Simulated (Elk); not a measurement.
# MnIn4: spin-resolved bands and density of states

How do the spin channels of MnIn4 fill?

Main program and level: Elk 11.2.3 (patched build); AM05; all-electron APW+lo, Dirac cores, scalar-relativistic bands.

### 1. The starting structure

The structure is cubic, space group Im-3m (No. 229). The conventional cell has a = 6.018 Å, b = 6.018 Å, c = 6.018 Å, α = 90.00°, β = 90.00°, γ = 90.00°. Nearest to Mn lie 8 In at 2.61 Å. Nearest to In lie 2 Mn at 2.61 Å. invented: MnGa4 (Im-3m) with In for Ga. Farther neighbours are not listed.

The cell is a made-up one and need not be a known phase.

### 2. The magnetic state

Bands and densities of states are read from a converged potential, so the magnetic state comes first.

This is the lowest of the starts that converged (ferro +).

Moments are seeded by fields in the spheres (the last three columns under atoms), set against the wanted direction and reduced each loop.

elk.in reads:

```
tasks
  0
  33
  73

xctype
  100 120 135

rgkmax
  7.0

nempty
  14

swidth
  0.002

reducebf
  0.5

epsengy
  1e-05

maxscl
  100

lmaxi
  2

lmaxapw
  10

lmaxo
  8

spinpol
  .true.

sppath
  './'

avec
  -5.68571347747 5.68571347747 5.68571347747
  5.68571347747 -5.68571347747 5.68571347747
  5.68571347747 5.68571347747 -5.68571347747

atoms
  2
  'Mn.in'
  1
  0.0000000000 0.0000000000 0.0000000000   0.000000 0.000000 -0.262500
  'In.in'
  4
  0.0000000000 0.0000000000 0.5000000000   0.000000 0.000000 0.000000
  0.0000000000 0.5000000000 0.0000000000   0.000000 0.000000 0.000000
  0.5000000000 0.0000000000 0.0000000000   0.000000 0.000000 0.000000
  0.5000000000 0.5000000000 0.5000000000   0.000000 0.000000 0.000000

ngridk
  6 6 6

plot3d
  0 0 0
  1 0 0
  0 1 0
  0 0 1
  27 27 27
```

Launch:

```console
OMP_NUM_THREADS=4 elk
```

Numbers of over 12 decimals in the logs are rounded to 6 here.

What it wrote:

```text
Warning(gndstate): core states of species 2 leak from the muffin-tin :   0.1906370206E-03

--- INFO.OUT ---
┌─────────────────────────┐
│ Elk code version 11.2.3 │
└─────────────────────────┘

All units are atomic (Hartree, Bohr, etc.)

┌─────────────────────────────────────────────────┐
│ Ground-state run starting from atomic densities │
└─────────────────────────────────────────────────┘

Lattice vectors :
  -5.685713477       5.685713477       5.685713477
   5.685713477      -5.685713477       5.685713477
   5.685713477       5.685713477      -5.685713477

Species : 1 (Mn)
 parameters loaded from : Mn.in
 name : manganese
 nuclear charge    :   -25.00000000
 electronic charge :    25.00000000
 atomic mass :    100145.9370
 muffin-tin radius :    2.339506709
 number of radial points in muffin-tin :    993
 inner part over the whole radius :   0.9872760542E-02
 number on inner part of muffin-tin    :    699
 approximate nuclear radius :   0.7074591925E-04
 number of mesh points to nuclear radius :    330
 atomic positions (lattice), magnetic fields (Cartesian) :
  1 :   0.00000000  0.00000000  0.00000000    0.00000000  0.00000000 -0.26250000

Species : 2 (In)
 parameters loaded from : In.in
 name : indium
 nuclear charge    :   -49.00000000
 electronic charge :    49.00000000
 atomic mass :    209300.4102
 muffin-tin radius :    2.534465601
 number of radial points in muffin-tin :   1193
 inner part over the whole radius :   0.9882925111E-02
 number on inner part of muffin-tin    :    849
 approximate nuclear radius :   0.8768807633E-04
 number of mesh points to nuclear radius :    428
 atomic positions (lattice), magnetic fields (Cartesian) :
  1 :   0.00000000  0.00000000  0.50000000    0.00000000  0.00000000  0.00000000
  2 :   0.00000000  0.50000000  0.00000000    0.00000000  0.00000000  0.00000000
  3 :   0.50000000  0.00000000  0.00000000    0.00000000  0.00000000  0.00000000
  4 :   0.50000000  0.50000000  0.50000000    0.00000000  0.00000000  0.00000000

Total number of atoms per unit cell :    5
Total muffin-tin volume :    326.4136662
 ratio of muffin-tin to unit cell volume :   0.4439698019

Spin treatment :
 spin-polarised
 global magnetic field (Cartesian) :    0.000000000       0.000000000       0.000000000
 collinear magnetisation in z-direction

Number of Bravais lattice symmetries :   48
Number of crystal symmetries         :   48
Crystal has inversion symmetry
Real symmetric eigensolver will be used

k-point grid :      6     6     6
k-point offset :    0.000000000       0.000000000       0.000000000
k-point set is reduced with full crystal symmetry group
Total number of k-points :       16

Muffin-tin radius times maximum |G+k| :    7.000000000
 using average radius
Maximum |G+k| for APW functions       :    2.805078513
Maximum (1/2)|G+k|²                   :    3.934232732
Maximum |G| for potential and density :    12.00000000
Constant for pseudocharge density :    8
 order of it for each species :   15  15
 order of it for pair densities of each species (exact exchange by exxq0 0: 17) :    8  10
Radial integration step length :    1

G-vector grid sizes :     40    40    40
Number of G-vectors :    21457

Maximum angular momentum used for
 APW functions            :   10
 outer part of muffin-tin :    8
 inner part of muffin-tin :    2

Number of empty states         :     70
Total number of valence states :    232
Total number of core states    :    130

Third-order local-orbitals added for an l without core states : T
Total number of local-orbitals :     91

Using Libxc version 7.0.0
Exchange-correlation functional :    100   120   135
 gga_x_am05; gga_c_am05
 gradient requirement :    2
 generalised gradient approximation (GGA)

Smearing type :    3
 Fermi-Dirac
Smearing width :   0.2000000000E-02
Effective electronic temperature (K) :    631.5500496

Mixing type :    3
 Broyden mixing, J. Phys. A: Math. Gen. 17, L317 (1984)

Kohn-Sham potential initialised from atomic data

┌──────────────────────────────┐
│ Self-consistent loop started │
└──────────────────────────────┘

┌─────────────────┐
│ Loop number : 1 │
└─────────────────┘

Energies :
 Fermi                       :     0.105130
 sum of occupied eigenvalues :     -14839.285662296
 electron kinetic            :      25869.421766919
 core electron kinetic       :      24901.318464210
 Coulomb                     :     -49866.701292736
 Coulomb potential           :     -39791.354616800
 nuclear-nuclear             :     -2669.0940965415
 electron-nuclear            :     -54672.805020345
 Hartree                     :      7475.1978241506
 Madelung                    :     -29971.023984336
 xc potential                :     -917.30064924078
 xc effective B-field        :    -0.20657482602046E-01
 external B-field            :      0.000000
 exchange                    :     -652.19886802351
 correlation                 :     -19.466736426623
 electron entropic           :    -0.54480333014863E-03
 total energy                :     -24668.945675070
 (external B-field energy excluded from total)

Density of states at Fermi energy :    38.19952659
 (states/Hartree/unit cell)

Estimated indirect band gap :   0.2634019418E-02
 from k-point 14 to k-point 15
Estimated direct band gap   :   0.8755977575E-02
 at k-point 2

Charges :
 core                        :    130.0000000
 valence                     :    91.00000000
 interstitial                :    6.571750020
 muffin-tins (core leakage)
  species : 1 (Mn)
   atom 1                    :    26.45064677     ( -0.2232065928E-06)
  species : 2 (In)
   atom 1                    :    46.99440080     (  0.2004453804E-03)
   atom 2                    :    46.99440080     (  0.2004453804E-03)
   atom 3                    :    46.99440080     (  0.2004453804E-03)
   atom 4                    :    46.99440080     (  0.2004453804E-03)
 total in muffin-tins        :    214.4282500
 total calculated charge     :    220.9990435
 total charge                :    221.0000000
 error                       :   0.9564853394E-03

Moments :
 interstitial                :  -0.5003872180E-02
 muffin-tins
  species : 1 (Mn)
   atom 1                    :   0.9772462662
  species : 2 (In)
   atom 1                    :  -0.1684603352E-01
   atom 2                    :  -0.1684603352E-01
   atom 3                    :  -0.1684603352E-01
   atom 4                    :  -0.1684603352E-01
 total in muffin-tins        :   0.9098621321
 total moment                :   0.9048582599

[... earlier loops left out ...]

┌──────────────────┐
│ Loop number : 25 │
└──────────────────┘

Energies :
 Fermi                       :     0.247782
 sum of occupied eigenvalues :     -14823.975577507
 electron kinetic            :      25867.872815125
 core electron kinetic       :      24903.284386014
 Coulomb                     :     -49867.227575084
 Coulomb potential           :     -39805.086363338
 nuclear-nuclear             :     -2669.0940965415
 electron-nuclear            :     -54658.948174084
 Hartree                     :      7460.8146955415
 Madelung                    :     -29964.684393415
 xc potential                :     -886.74511013649
 xc effective B-field        :    -0.16919104155171E-01
 external B-field            :      0.000000
 exchange                    :     -651.03509816881
 correlation                 :     -19.423493255056
 electron entropic           :    -0.81780438571305E-03
 total energy                :     -24669.814169188
 (external B-field energy excluded from total)

Density of states at Fermi energy :    60.54037613
 (states/Hartree/unit cell)

Estimated indirect band gap :   0.1571840110E-02
 from k-point 3 to k-point 10
Estimated direct band gap   :   0.5991602111E-02
 at k-point 3

Charges :
 core                        :    130.0000000
 valence                     :    91.00000000
 interstitial                :    7.713576742
 muffin-tins (core leakage)
  species : 1 (Mn)
   atom 1                    :    23.93084580     ( -0.2232062535E-06)
  species : 2 (In)
   atom 1                    :    47.33889437     (  0.1906370206E-03)
   atom 2                    :    47.33889437     (  0.1906370206E-03)
   atom 3                    :    47.33889437     (  0.1906370206E-03)
   atom 4                    :    47.33889437     (  0.1906370206E-03)
 total in muffin-tins        :    213.2864233
 total calculated charge     :    220.9991104
 total charge                :    221.0000000
 error                       :   0.8895525280E-03

Moments :
 interstitial                :  -0.5863892709E-01
 muffin-tins
  species : 1 (Mn)
   atom 1                    :   0.8884829342
  species : 2 (In)
   atom 1                    :  -0.3061888264E-01
   atom 2                    :  -0.3061888264E-01
   atom 3                    :  -0.3061888264E-01
   atom 4                    :  -0.3061888264E-01
 total in muffin-tins        :   0.7660074036
 total moment                :   0.7073684765

┌──────────────────────────────┐
│ Self-consistent loop stopped │
└──────────────────────────────┘

Warning : core states of species 2 leak from the muffin-tin :   0.1906370206E-03

Wrote STATE.OUT
```

Elapsed: 5.7 min, on 4 threads of Arm Neoverse V2, shared host; peak memory 0.69 GiB; 22 min of CPU time.

Spin moment in the muffin-tin sphere by atom:

```csv
atom,spin moment in the muffin-tin sphere (μB)
Mn1,0.888
In2,-0.031
In3,-0.031
In4,-0.031
In5,-0.031
```

This step gave:

```yaml
density_of_states_at_the_fermi_level: 2.225 states/eV/cell
moment_between_the_spheres: -0.05864 μB
magnetization: 0.7074 μB
final_state: ferromagnetic
```

### 3. Levels along a path and on the mesh

The potential is kept. Point names follow a standard table for this cell's lattice and can differ from other conventions. The density of states is interpolated from the levels on the mesh (so its value at the Fermi level can differ from the smeared one of the ground-state run), and the bands are solved anew along a path of special points.

elk.in: that of step 2 with these lines changed.

```diff
@@ -1,5 +1,5 @@
 tasks
-  0
-  33
-  73
+  10
+  20
+  15
 
@@ -50,3 +50,3 @@
   1
-  0.0000000000 0.0000000000 0.0000000000   0.000000 0.000000 -0.262500
+  0.0000000000 0.0000000000 0.0000000000   0.000000 0.000000 -0.000262
   'In.in'
@@ -61,7 +61,14 @@
 
-plot3d
-  0 0 0
-  1 0 0
-  0 1 0
-  0 0 1
-  27 27 27
+wplot
+  300 60 1
+  -0.35000 0.25000
+
+plot1d
+  7 84
+  0.00000000 0.00000000 0.00000000
+  0.50000000 -0.50000000 0.50000000
+  0.00000000 0.00000000 0.50000000
+  0.00000000 0.00000000 0.00000000
+  0.25000000 0.25000000 0.25000000
+  0.50000000 -0.50000000 0.50000000
+  0.25000000 0.25000000 0.25000000
```

Launch:

```console
OMP_NUM_THREADS=4 elk
```

What it wrote:

```text
┌─────────────────────────────────┐
│ Elk code version 11.2.3 started │
└─────────────────────────────────┘

Info(readinput): the functional depends on the density's gradient
 muffin-tin radial points multiplied by    2.00000
 (not where nrmtscf is given)

┌───────────────────┐
│ Current task : 10 │
└───────────────────┘
Info(checkmt): changed muffin-tin radius of species 1 (Mn) from   2.4000 to   2.3395
Info(checkmt): changed muffin-tin radius of species 2 (In) from   2.6000 to   2.5345

Info(writedos):
 Total density of states written to TDOS.OUT

 Partial density of states written to PDOS_Sss_Aaaaa.OUT
 for all species and atoms

 Spin-quantisation axis :    0.000000000       0.000000000       1.000000000

 Eigenvalues of a random matrix symmetrised with the site
 symmetries in the Yₗₘ basis written to ELMIREP.OUT for all
 species and atoms. Degenerate eigenvalues correspond to
 irreducible representations of each site symmetry group

 Interstitial density of states written to IDOS.OUT

 Fermi energy is at zero in plots

 DOS units are states/Hartree/unit cell

┌───────────────────┐
│ Current task : 20 │
└───────────────────┘

Info(bandstr):
 Band structure plot written to BAND.OUT

 Fermi energy is at zero in plot

 Vertex location lines written to BANDLINES.OUT

┌───────────────────┐
│ Current task : 15 │
└───────────────────┘

Info(writelsj):
 muffin-tin L, S and J expectation values written to LSJ.OUT

┌──────────────────┐
│ Elk code stopped │
└──────────────────┘
```

Wall time 86 s (4 threads); peak memory 1.1 GiB.

The electronic bands at the labelled points (eV, zero at the Fermi level; # counts the bands kept):

```csv
point,up #10,up #11,up #12,up #13,down #9,down #10,down #11,down #12
Γ,-1.05,-1.05,-1.05,1.14,-1.08,-1.08,-0.29,-0.29
halfway,-0.46,0.78,0.78,1.16,-0.77,0.38,1.01,1.01
H,-0.45,-0.45,2.82,3.05,-1.66,0.44,0.44,2.78
halfway,-0.33,-0.10,0.76,1.35,-1.44,0.46,0.63,1.15
N,0.09,0.23,1.11,2.42,-0.82,0.73,0.79,1.11
halfway,-0.24,-0.19,-0.06,1.90,-1.05,0.15,0.30,0.42
Γ,-1.05,-1.05,-1.05,1.14,-1.08,-1.08,-0.29,-0.29
halfway,-0.03,0.43,0.43,1.92,-0.84,-0.06,0.82,0.82
P,2.79,2.79,2.79,2.85,-0.72,2.77,2.77,2.77
halfway,-0.06,-0.06,0.34,2.65,-1.41,0.60,0.60,0.83
H,-0.45,-0.45,2.82,3.05,-1.66,0.44,0.44,2.78
0.47 of the way,-0.13,-0.13,0.39,2.68,-1.44,0.58,0.58,0.86
P,2.79,2.79,2.79,2.85,-0.72,2.77,2.77,2.77
```

The density of states has structure finer than the step of the table below, so its rows give means over 0.5 eV, whole bins alone (the curve runs from -9.52 to 6.75 eV). Peaks (eV: height): up -1.74: 7.44, 0.38: 2.55, 4.73: 1.87, 6.04: 2.02; down -1.31: 4.72, -0.82: 2.76, 0.49: 3.36, 0.82: 3.62; Mn1 d up -1.74: 4.22, -0.33: 1.18; Mn1 d down -1.31: 2.40, -0.82: 1.65, 0.49: 2.03, 0.82: 1.95; In2 p up -1.80: 0.290, 0.44: 0.111, 2.88: 0.106, 4.68: 0.0973.

The density of states by energy, zero at the Fermi level; means over each step; values in states/eV/cell:

```csv
energy (eV),up,down,Mn1 d up,Mn1 d down,In2 p up,In2 p down
-9.0,0.326,0.326,2.7e-4,2.4e-4,0.00258,0.00262
-8.5,0.500,0.501,0.00104,9.1e-4,0.00571,0.00573
-8.0,0.613,0.609,0.00205,0.00179,0.00919,0.00914
-7.5,0.270,0.271,0.00104,9.4e-4,0.00476,0.00474
-7.0,0.585,0.600,0.00445,0.00386,0.0107,0.0112
-6.5,0.743,0.734,0.00767,0.00626,0.0139,0.0138
-6.0,0.897,0.895,0.0193,0.0154,0.0161,0.0161
-5.5,0.927,0.901,0.0406,0.0311,0.0187,0.0186
-5.0,0.753,0.735,0.0571,0.0432,0.0163,0.0163
-4.5,0.618,0.586,0.0619,0.0450,0.0192,0.0182
-4.0,0.986,0.924,0.112,0.0736,0.0411,0.0398
-3.5,0.764,0.803,0.120,0.0740,0.0352,0.0425
-3.0,0.791,0.564,0.190,0.0877,0.0372,0.0284
-2.5,1.42,1.18,0.440,0.231,0.0716,0.0667
-2.0,3.79,1.54,1.87,0.357,0.162,0.0937
-1.5,3.75,3.74,2.27,1.67,0.107,0.185
-1.0,0.0251,2.50,0.0114,1.38,0.00109,0.0803
-0.5,0.877,0.370,0.477,0.214,0.0322,0.00891
0.0,1.80,0.485,0.877,0.213,0.0704,0.0237
0.5,2.23,2.46,0.900,1.40,0.0981,0.0769
1.0,0.893,2.41,0.292,1.22,0.0435,0.0806
1.5,1.08,0.812,0.289,0.313,0.0516,0.0323
2.0,1.26,1.63,0.251,0.471,0.0706,0.0750
2.5,1.05,1.04,0.178,0.244,0.0620,0.0554
3.0,1.22,1.37,0.157,0.239,0.0790,0.0839
3.5,0.842,0.745,0.0992,0.128,0.0448,0.0400
4.0,0.925,1.03,0.0722,0.111,0.0573,0.0581
4.5,1.60,1.53,0.0930,0.117,0.0891,0.0873
5.0,1.28,1.40,0.0723,0.105,0.0663,0.0706
5.5,0.989,0.984,0.0441,0.0564,0.0520,0.0508
6.0,1.74,1.73,0.0670,0.0803,0.0929,0.0919
```

### 4. Summary of results

| Property | Result |
| --- | --- |
| state | ferromagnetic |
| largest moment | 0.888 μB |

In words: Right at the Fermi level (the table gives means over its steps) the density of states is 1.9 states/eV a cell for spin up and 0.46 for spin down. Within the window shown, the centres of the Mn1 d states of the two spins lie 0.76 eV apart, a rough measure of the splitting of the spins. The state is the lowest of the starts that converged; no opposed start was among them. These are Kohn–Sham levels without spin–orbit coupling.

[Logs and program files are shortened in this print: banners, set-up blocks, solver, clock and traceback lines can be left out without a mark of their own.]

[Logs are printed without paths, hosts, clocks, repeated set-up lines and the standing remarks that a program may print on its own settings, such as how far it seeks lower states.]

[Hosts, paths, dates, database ids (printed as entryN), source tags and the programs' standing remarks are cut or masked in the printed files.]

[Where a cell is said to come from a database of computed structures, the database is the Materials Project.]
